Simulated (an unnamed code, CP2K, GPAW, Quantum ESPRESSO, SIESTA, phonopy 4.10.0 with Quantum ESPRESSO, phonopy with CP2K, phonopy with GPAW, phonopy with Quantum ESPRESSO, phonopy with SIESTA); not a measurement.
# BaTiO3 (Pm-3m): zone-centre modes from displaced atoms

Is this structure of BaTiO3 (Pm-3m) stable at the zone centre, and do the programs agree?

Method: DFT LDA, scalar-relativistic, plane waves, JTH PAW pseudopotentials (first level), in Quantum ESPRESSO 7.5.

## Step 1: Set-up

Symmetry: Pm-3m, No. 221, cubic system. Conventional cell: a = 4.006 Å, b = 4.006 Å, c = 4.006 Å, α = 90.00°, β = 90.00°, γ = 90.00°. Nearest to Ba lie 12 O at 2.83 Å. Nearest to Ti lie 6 O at 2.00 Å. O has 2 Ti at 2.00 Å and 4 Ba at 2.83 Å nearest. Farther neighbours and most contacts between anions are not listed.

## Step 2: A probe with smearing

A cheap run with smearing and empty bands tells whether the crystal has a gap, which sets the smearing width and the k meshes later on.

This step: DFT LDA, scalar-relativistic, plane waves, PAW; PAW set soft_1 (unnamed code).

Input file input.yaml:

```yaml
crystal:
  lattice:
    - [4.006, 0.0, 0.0]
    - [0.0, 4.006, 0.0]
    - [0.0, 0.0, 4.006]
  atoms:
    - { symbol: Ba, position: [0.5, 0.5, 0.5] }
    - { symbol: Ti, position: [0.0, 0.0, 0.0] }
    - { symbol: O, position: [0.5, 0.0, 0.0] }
    - { symbol: O, position: [0.0, 0.5, 0.0] }
    - { symbol: O, position: [0.0, 0.0, 0.5] }
kpoints:
  mp_grid: { grid: [4, 4, 4] }
hamiltonian:
  xc: lda
  pseudopotentials: { kind: paw, paw: { folder: soft_1 }, xc_functional: pbe }
scf:
  occupations: { method: gaussian, width: 0.1 }
output:
  forces: true
  stress: true
  eigenvalues: true
```

Started as:

```sh
$ dft run input.yaml --threads 4 --pin off --max-ram 9216MiB --backend cpu --events-out ev --progress --plain --runs-dir out
```

Numbers of over 12 decimals in the logs are rounded to 6 here.

What it wrote:

```text
Engine: dft, aarch64-unknown-linux-gnu
Pseudopotentials: kind: paw
Pseudopotential: Ba, paw, valence charge 10, recommended cutoff 420 eV (normal), soft_1/Ba.paw
Pseudopotential: Ti, paw, valence charge 12, recommended cutoff 420 eV (normal), soft_1/Ti.paw
Pseudopotential: O, paw, valence charge 6, recommended cutoff 420 eV (normal), soft_1/O.paw
Functional definition: SPW92
  exchange = slater_x
  correlation = pw_c
Crystal: 5 atoms, lattice volume = 64.288 Å³
Basis set: ecut = 420 eV, 1237 PW (Γ)
Bands: 25, of which v1, the nominal top of the filled ones, is band 20 counted from 1 (19 counted from 0)
Symmetry: 48 space group operations
Space group: Pm-3m (ITA 221), of the structure as read, at distance tolerance 4.0e-5 Å
k-points: 10 of 64
Non-local potential: Ba, projectors of the file, l = 0: 3, l = 1: 2, l = 2: 2, l = 3: 2
Non-local potential: Ti, projectors of the file, l = 0: 3, l = 1: 2, l = 2: 3, l = 3: 1
[...]
--- Forces (eV/Å), atoms counted from 1 ---
  atom   1  Ba     0.00000000     0.00000000     0.00000000
  atom   2  Ti    -0.00000000     0.00000000    -0.00000000
  atom   3  O      0.00000000    -0.00000000    -0.00000000
  atom   4  O      0.00000000    -0.00000000     0.00000000
  atom   5  O      0.00000000    -0.00000000    -0.00000000
  max |Σ_I F_I| component: 2.09e-29 eV/Å
--- Stress (GPa, compression-positive) ---
       -9.246611      -0.000000       0.000000
        0.000000      -9.246611      -0.000000
        0.000000       0.000000      -9.246611
  P = ⅓ Tr σ = -9.2466 GPa (-92.466 kbar)
--- Band table (eV; the first three rows and the last of 10) ---
  k-point 0: bands = [... 16 lower, 8.7359, 9.7567, 9.7567, 9.7567, 11.5617, 11.5617, 11.5617, 13.8264, ... 1 higher]
  k-point 1: bands = [... 16 lower, 8.3109, 8.6489, 9.4219, 9.4219, 11.6256, 12.5394, 12.5394, 13.8297, ... 1 higher]
  k-point 2: bands = [... 16 lower, 8.0178, 8.0178, 9.1816, 9.1816, 11.6921, 13.3289, 13.3289, 13.8322, ... 1 higher]
  k-point 9: bands = [... 16 lower, 7.5032, 9.8562, 9.8562, 9.8562, 14.0132, 14.0132, 14.0132, 16.6269, ... 1 higher]
[key lines of the parts left out:]
SCF converged after 7 iterations
Free energy (F): -9904.513108 eV
Fermi energy:    10.709053 eV
```

The job ended after 0.92 s (4 threads of Arm Neoverse V2, shared host; peak memory 0.33 GiB).

Worked out from the results:

- pressure: -9.247 GPa
- gap on the k-mesh: 1.705 eV
- volume per atom: 12.86 Å³

A gap of 1.7 eV opens on this mesh, so the crystal is taken as an insulator; the start stands at -9.2 GPa.

## Step 3: The level's own cell, Quantum ESPRESSO LDA

A level has its own equilibrium cell, which is sought here; levels that aren't relaxed below take the first one's cell. Plane waves with JTH PAW potentials: the basis doesn't move with the atoms and converges with the cutoff.

This step: DFT LDA, scalar-relativistic, plane waves, JTH PAW pseudopotentials (Quantum ESPRESSO 7.5).

Input file relax.py:

```python
import os
import numpy as np
from ase.io import read, write
from ase.calculators.espresso import Espresso, EspressoProfile
from ase.constraints import FixSymmetry
from ase.optimize import BFGS
from ase.filters import FrechetCellFilter

def calculator(label):
    return Espresso(profile=EspressoProfile(command='mpirun -n 4 pw.x -nk 4', pseudo_dir=os.path.abspath('pseudo')), directory=label,
                    pseudopotentials={'Ba': 'Ba.upf', 'Ti': 'Ti.upf', 'O': 'O.upf'}, kpts=(6, 6, 6),
                    input_data=dict(ecutwfc=68.0, ecutrho=340.0, occupations='smearing', smearing='gaussian', degauss=0.002, conv_thr=1e-10,
                                    mixing_beta=0.7, electron_maxstep=200, tprnfor=True, tstress=True))

atoms = read('POSCAR')
atoms.set_constraint(FixSymmetry(atoms, symprec=1e-3))
atoms.calc = calculator('relax')
opt = BFGS(FrechetCellFilter(atoms), trajectory='relax.traj')
if not opt.run(fmax=0.002, steps=80):
    raise RuntimeError('relaxation not converged')
print('cell', atoms.cell.cellpar().round(4), 'volume per atom', round(atoms.get_volume() / len(atoms), 4))
```

Input file POSCAR:

```
Ba Ti O 
 1.0000000000000000
     4.0060000000000002    0.0000000000000000    0.0000000000000000
     0.0000000000000000    4.0060000000000002    0.0000000000000000
     0.0000000000000000    0.0000000000000000    4.0060000000000002
 Ba  Ti  O  
   1   1   3
Direct
  0.5000000000000000  0.5000000000000000  0.5000000000000000
  0.0000000000000000  0.0000000000000000  0.0000000000000000
  0.5000000000000000  0.0000000000000000  0.0000000000000000
  0.0000000000000000  0.5000000000000000  0.0000000000000000
  0.0000000000000000  0.0000000000000000  0.5000000000000000
```

Started as:

```sh
$ python relax.py
```

What it wrote:

```text
[clock times left out]
Step          Energy          fmax
BFGS:    0    -9885.075467        0.653381
BFGS:    1    -9885.092336        0.578462
BFGS:    2    -9885.148720        0.037562
BFGS:    3    -9885.149126        0.002052
BFGS:    4    -9885.149127        0.000158
cell [ 3.9446  3.9446  3.9446 90.     90.     90.    ] volume per atom 12.2754
```

Relaxation path:

| step | energy less that of the first step (eV) | volume (Å³) |
| --- | --- | --- |
| 1 | 0.0000 | 64.29 |
| 2 | -0.0169 | 63.93 |
| 3 | -0.0733 | 61.22 |
| 4 | -0.0737 | 61.39 |
| 5 | -0.0737 | 61.38 |

| conventional cell, symmetrised | before | after | change |
| --- | --- | --- | --- |
| a (Å) | 4.006 | 3.945 | -1.5 % |
| b (Å) | 4.006 | 3.945 | -1.5 % |
| c (Å) | 4.006 | 3.945 | -1.5 % |
| volume (Å³/atom) | 12.86 | 12.28 | -4.5 % |

Final coordinates:

```xyz
5
Lattice="3.9446 0.0000 0.0000 0.0000 3.9446 0.0000 0.0000 0.0000 3.9446" Properties=species:S:1:pos:R:3 pbc="T T T"
Ba    1.9723    1.9723    1.9723
Ti    0.0000    0.0000    0.0000
O     1.9723    0.0000    0.0000
O     0.0000    1.9723    0.0000
O     0.0000    0.0000    1.9723
```

Worked out from the results:

```
volume per atom : 12.28 Å³
```

The cutoff is raised for this step, since the stress converges more slowly than the forces and a low one would shrink the cell.

## Step 4: Forces on displaced atoms, Quantum ESPRESSO LDA (own cell)

At the zone centre all cells move alike, so single atoms of the unit cell are moved, by 0.03 Å along the few directions that symmetry leaves unlike.

Input file forces.py:

```python
import os
import numpy as np
from ase.io import read, write
from ase.calculators.espresso import Espresso, EspressoProfile
from glob import glob

def calculator(label):
    return Espresso(profile=EspressoProfile(command='mpirun -n 4 pw.x -nk 4', pseudo_dir=os.path.abspath('pseudo')), directory=label,
                    pseudopotentials={'Ba': 'Ba.upf', 'Ti': 'Ti.upf', 'O': 'O.upf'}, kpts=(6, 6, 6),
                    input_data=dict(ecutwfc=50.0, ecutrho=250.0, occupations='smearing', smearing='gaussian', degauss=0.002, conv_thr=1e-10,
                                    mixing_beta=0.7, electron_maxstep=200, tprnfor=True, tstress=False))

forces = []
for name in sorted(glob('POSCAR-*')):
    atoms = read(name, format='vasp')
    atoms.calc = calculator(name.replace('POSCAR', 'disp'))
    forces.append(atoms.get_forces())
    print(name, 'energy', round(atoms.get_potential_energy(), 6), 'eV  largest force', round(float(abs(forces[-1]).max()), 5), 'eV/A', flush=True)
np.save('forces.npy', np.array(forces))
```

Input file POSCAR:

```
Ba Ti O 
 1.0000000000000000
     3.9445937000000000    0.0000000000000000    0.0000000000000000
     0.0000000000000000    3.9445937000000000    0.0000000000000000
     0.0000000000000000    0.0000000000000000    3.9445937000000000
 Ba  Ti  O  
   1   1   3
Direct
  0.5000000000000000  0.5000000000000000  0.5000000000000000
  0.0000000000000000  0.0000000000000000  0.0000000000000000
  0.5000000000000000  0.0000000000000000  0.0000000000000000
  0.0000000000000000  0.5000000000000000  0.0000000000000000
  0.0000000000000000  0.0000000000000000  0.5000000000000000
```

Input file displace.py:

```python
import phonopy
from phonopy.interface.calculator import read_crystal_structure, write_supercells_with_displacements

cell, info = read_crystal_structure('POSCAR', interface_mode='vasp')
ph = phonopy.Phonopy(cell, supercell_matrix=[1, 1, 1], primitive_matrix='P')
ph.generate_displacements(distance=0.03)
write_supercells_with_displacements('vasp', ph.supercell, ph.supercells_with_displacements)
ph.save('phonopy_disp.yaml')
print(len(ph.supercells_with_displacements), 'displaced supercells of', len(ph.supercell), 'atoms')
```

Started as:

```sh
$ python displace.py
$ python forces.py
```

What it wrote:

```text
POSCAR-001 energy -9885.070326 eV  largest force 0.2145 eV/A
POSCAR-002 energy -9885.073272 eV  largest force 0.11858 eV/A
POSCAR-003 energy -9885.070795 eV  largest force 0.14199 eV/A
```

The largest force components lie between 0.12 and 0.21 eV/Å. The forces are taken at 50 Ry, well under the cutoff of the relaxation, so they carry a larger basis error.

## Step 5: Force constants by phonopy, Quantum ESPRESSO LDA (own cell)

Forces over shifts give the constants, symmetry fills in the rest, and the drift of the forces is removed so that the acoustic modes vanish at Γ.

Input file phonons.py:

```python
import numpy as np
import phonopy

ph = phonopy.load('phonopy_disp.yaml', produce_fc=False, is_nac=False)
f = np.load('forces.npy')
ph.forces = f - f.mean(axis=1, keepdims=True)
ph.produce_force_constants()
ph.symmetrize_force_constants()
ph.run_qpoints([[0, 0, 0]])
print('THz', np.round(ph.qpoints.frequencies[0], 3))
ph.set_irreps([0, 0, 0], degeneracy_tolerance=0.05)
ph.show_irreps()
```

Started as:

```sh
$ python phonons.py
```

What it wrote:

```text
THz [-4.771 -4.771 -4.771 -0.    -0.    -0.     5.564  5.564  5.564  8.663
  8.663  8.663 14.312 14.312 14.312]

-------------------------------
  Irreducible representations
-------------------------------
q-point: [0. 0. 0.]
Point group: m-3m
Point group at q-point: m-3m

Original rotation matrices:

     1         2         3         4         5         6
 --------  --------  --------  --------  --------  --------
  1  0  0  -1  0  0   0 -1  0   0  1  0  -1  0  0   1  0  0
  0  1  0   0 -1  0   1  0  0  -1  0  0   0 -1  0   0  1  0
  0  0  1   0  0 -1   0  0  1   0  0 -1   0  0  1   0  0 -1

     7         8         9        10        11        12
 --------  --------  --------  --------  --------  --------
  0  1  0   0 -1  0   1  0  0  -1  0  0   0 -1  0   0  1  0
 -1  0  0   1  0  0   0 -1  0   0  1  0  -1  0  0   1  0  0
  0  0  1   0  0 -1   0  0 -1   0  0  1   0  0 -1   0  0  1

    13        14        15        16        17        18
 --------  --------  --------  --------  --------  --------
 -1  0  0   1  0  0   0  1  0   0 -1  0   0  0  1   0  0 -1
  0  1  0   0 -1  0   1  0  0  -1  0  0   1  0  0  -1  0  0
  0  0 -1   0  0  1   0  0 -1   0  0  1   0  1  0   0 -1  0

    19        20        21        22        23        24
 --------  --------  --------  --------  --------  --------
  0  0  1   0  0 -1   0  0  1   0  0 -1   0  0  1   0  0 -1
  0 -1  0   0  1  0  -1  0  0   1  0  0   0  1  0   0 -1  0
  1  0  0  -1  0  0   0 -1  0   0  1  0  -1  0  0   1  0  0

    25        26        27        28        29        30
 --------  --------  --------  --------  --------  --------
  0  0 -1   0  0  1   0  0 -1   0  0  1   0  0 -1   0  0  1
  1  0  0  -1  0  0   0 -1  0   0  1  0  -1  0  0   1  0  0
  0 -1  0   0  1  0  -1  0  0   1  0  0   0  1  0   0 -1  0

    31        32        33        34        35        36
 --------  --------  --------  --------  --------  --------
  0  0 -1   0  0  1   0  1  0   0 -1  0   1  0  0  -1  0  0
[...]
37        38        39        40        41        42
 --------  --------  --------  --------  --------  --------
[...]
43        44        45        46        47        48
 --------  --------  --------  --------  --------  --------
[...]
Transformation matrix:

 1.000  0.000  0.000
 0.000  1.000  0.000
 0.000  0.000  1.000

Rotation matrices after transformation matrix:

     E         i        C4        S4       C4^2       sgh
 --------  --------  --------  --------  --------  --------
[...]
C4        S4       C4^2       sgh       C2        sgd
 --------  --------  --------  --------  --------  --------
[...]
C4^2       sgh       C2        sgd       C3        S6
 --------  --------  --------  --------  --------  --------
[...]
C2        sgd       C3        S6        C4        S4
 --------  --------  --------  --------  --------  --------
[...]
C3        S6        C2        sgd       C3        S6
 --------  --------  --------  --------  --------  --------
[...]
C4        S4        C3        S6        C4        S4
 --------  --------  --------  --------  --------  --------
[...]
0  1  0   0 -1  0   0  0  1   0  0 -1   0  0  1   0  0 -1
  1  0  0  -1  0  0   1  0  0  -1  0  0   0 -1  0   0  1  0

    C3        S6        C2        sgd       C3        S6
 --------  --------  --------  --------  --------  --------
  0 -1  0   0  1  0  -1  0  0   1  0  0   0 -1  0   0  1  0
  0  0  1   0  0 -1   0  0  1   0  0 -1   0  0 -1   0  0  1
 -1  0  0   1  0  0   0  1  0   0 -1  0   1  0  0  -1  0  0

    C2        sgd       C3        S6        C4        S4
 --------  --------  --------  --------  --------  --------
 -1  0  0   1  0  0   0  1  0   0 -1  0   1  0  0  -1  0  0
  0  0 -1   0  0  1   0  0 -1   0  0  1   0  0 -1   0  0  1
  0 -1  0   0  1  0  -1  0  0   1  0  0   0  1  0   0 -1  0

Character table:

  1 (  -4.771): T1u
    ( 3,   0.0) ( 3, 180.0) ( 1,   0.0) ( 1, 180.0) ( 1, 180.0) ( 1,   0.0)
    ( 1,   0.0) ( 1, 180.0) ( 1, 180.0) ( 1,   0.0) ( 1, 180.0) ( 1,   0.0)
    ( 1, 180.0) ( 1,   0.0) ( 1, 180.0) ( 1,   0.0) ( 0,   0.0) ( 0,   0.0)
    ( 1, 180.0) ( 1,   0.0) ( 0,   0.0) ( 0,   0.0) ( 1,   0.0) ( 1, 180.0)
    ( 0,   0.0) ( 0,   0.0) ( 1, 180.0) ( 1,   0.0) ( 0,   0.0) ( 0,   0.0)
    ( 1,   0.0) ( 1, 180.0) ( 0,   0.0) ( 0,   0.0) ( 1,   0.0) ( 1, 180.0)
    ( 0,   0.0) ( 0,   0.0) ( 1, 180.0) ( 1,   0.0) ( 0,   0.0) ( 0,   0.0)
    ( 1, 180.0) ( 1,   0.0) ( 0,   0.0) ( 0,   0.0) ( 1,   0.0) ( 1, 180.0)

  4 (  -0.000): T1u
    ( 3,   0.0) ( 3, 180.0) ( 1,   0.0) ( 1, 180.0) ( 1, 180.0) ( 1,   0.0)
    ( 1,   0.0) ( 1, 180.0) ( 1, 180.0) ( 1,   0.0) ( 1, 180.0) ( 1,   0.0)
    ( 1, 180.0) ( 1,   0.0) ( 1, 180.0) ( 1,   0.0) ( 0,   0.0) ( 0,   0.0)
    ( 1, 180.0) ( 1,   0.0) ( 0,   0.0) ( 0,   0.0) ( 1,   0.0) ( 1, 180.0)
    ( 0,   0.0) ( 0,   0.0) ( 1, 180.0) ( 1,   0.0) ( 0,   0.0) ( 0,   0.0)
    ( 1,   0.0) ( 1, 180.0) ( 0,   0.0) ( 0,   0.0) ( 1,   0.0) ( 1, 180.0)
    ( 0,   0.0) ( 0,   0.0) ( 1, 180.0) ( 1,   0.0) ( 0,   0.0) ( 0,   0.0)
    ( 1, 180.0) ( 1,   0.0) ( 0,   0.0) ( 0,   0.0) ( 1,   0.0) ( 1, 180.0)

  7 (   5.564): T1u
[...]
10 (   8.663): T2u
[...]
13 (  14.312): T1u
    ( 3,   0.0) ( 3, 180.0) ( 1,   0.0) ( 1, 180.0) ( 1, 180.0) ( 1,   0.0)
    ( 1,   0.0) ( 1, 180.0) ( 1, 180.0) ( 1,   0.0) ( 1, 180.0) ( 1,   0.0)
    ( 1, 180.0) ( 1,   0.0) ( 1, 180.0) ( 1,   0.0) ( 0,   0.0) ( 0,   0.0)
    ( 1, 180.0) ( 1,   0.0) ( 0,   0.0) ( 0,   0.0) ( 1,   0.0) ( 1, 180.0)
    ( 0,   0.0) ( 0,   0.0) ( 1, 180.0) ( 1,   0.0) ( 0,   0.0) ( 0,   0.0)
    ( 1,   0.0) ( 1, 180.0) ( 0,   0.0) ( 0,   0.0) ( 1,   0.0) ( 1, 180.0)
    ( 0,   0.0) ( 0,   0.0) ( 1, 180.0) ( 1,   0.0) ( 0,   0.0) ( 0,   0.0)
    ( 1, 180.0) ( 1,   0.0) ( 0,   0.0) ( 0,   0.0) ( 1,   0.0) ( 1, 180.0)
```

Numbers from this step:

```
highest optical zone-centre mode (no LO-TO term) : 477.4 cm⁻¹
lowest optical zone-centre mode                  : -159.1 cm⁻¹
```

No LO-TO term; unit eigenvectors of the mass-weighted matrix. Modes at Γ, with each element's share of the kinetic energy (negative means imaginary):

| mode | frequency (cm⁻¹) | symmetry | Ba % | Ti % | O % |
| --- | --- | --- | --- | --- | --- |
| 1 | -159.1 | T1u | 0 | 46 | 54 |
| 2 | -159.1 | T1u | 0 | 46 | 54 |
| 3 | -159.1 | T1u | 0 | 46 | 54 |
| 4 | 0.0 | T1u | 59 | 21 | 21 |
| 5 | 0.0 | T1u | 59 | 21 | 21 |
| 6 | 0.0 | T1u | 59 | 21 | 21 |
| 7 | 185.6 | T1u | 41 | 31 | 28 |
| 8 | 185.6 | T1u | 41 | 31 | 28 |
| 9 | 185.6 | T1u | 41 | 31 | 28 |
| 10 | 289.0 | T2u | 0 | 0 | 100 |
| 11 | 289.0 | T2u | 0 | 0 | 100 |
| 12 | 289.0 | T2u | 0 | 0 | 100 |
| 13 | 477.4 | T1u | 0 | 2 | 98 |
| 14 | 477.4 | T1u | 0 | 2 | 98 |
| 15 | 477.4 | T1u | 0 | 2 | 98 |

Displacements in mode 3 (-159.1 cm⁻¹), the largest set to 1:
```
Ba1  0.00  0.01  0.00
Ti2  0.00  0.69  0.11
O3   0.00 -0.58 -0.09
O4   0.00 -1.00 -0.09
O5   0.00 -0.58 -0.16
```

Displacements in mode 7 (185.6 cm⁻¹), the largest set to 1:
```
Ba1 -0.01  0.38  0.68
Ti2  0.02 -0.55 -1.00
O3   0.01 -0.53 -0.96
O4   0.02 -0.50 -0.96
O5   0.02 -0.53 -0.90
```

The lowest optical mode at Γ is imaginary, 159i cm⁻¹.

## Step 6: Displaced cells, GPAW LDA

Plane waves don't move with the atoms and converge with the cutoff; the PAW setups add fixed atomic parts.

This step: DFT LDA, scalar-relativistic, plane waves, GPAW PAW setups (GPAW 26.7.0).

Input file forces.py:

```python
import os
import numpy as np
from ase.io import read, write
from gpaw import GPAW, PW, FermiDirac
from glob import glob
from ase.parallel import parprint, world

def calculator(label):
    return GPAW(mode=PW(650), xc='LDA', kpts={'size': (6, 6, 6), 'gamma': True}, occupations=FermiDirac(0.01),
                convergence={'forces': 1e-4, 'density': 1e-7}, maxiter=200, txt=label + '.txt')

forces = []
for name in sorted(glob('POSCAR-*')):
    atoms = read(name, format='vasp')
    atoms.calc = calculator(name.replace('POSCAR', 'disp'))
    forces.append(atoms.get_forces())
    parprint(name, 'energy', round(atoms.get_potential_energy(), 6), 'eV  largest force', round(float(abs(forces[-1]).max()), 5), 'eV/A', flush=True)
if world.rank == 0:
    np.save('forces.npy', np.array(forces))
```

POSCAR is that of step 4.

displace.py is that of step 4.

Started as:

```sh
$ python displace.py
$ mpirun -n 4 gpaw python forces.py
```

What it wrote:

```text
POSCAR-001 energy -43.714027 eV  largest force 0.21218 eV/A
POSCAR-002 energy -43.716883 eV  largest force 0.11409 eV/A
POSCAR-003 energy -43.714417 eV  largest force 0.14753 eV/A
```

Numbers from this step:

```yaml
net_force_left_over_by_displaced_cell: 0, 2.00e-5, 3.10e-4 eV/Å
```

The largest force components lie between 0.11 and 0.21 eV/Å.

(Part 1 of 3 ends here.)

[Host names and launcher messages were left out of these logs when they were recorded.]

[Logs are printed without paths, hosts, clocks, repeated set-up lines and the standing remarks that a program may print on its own settings, such as how far it seeks lower states.]

[Hosts, paths, dates, database ids (printed as entryN), source tags and the programs' standing remarks are cut or masked in the printed files.]
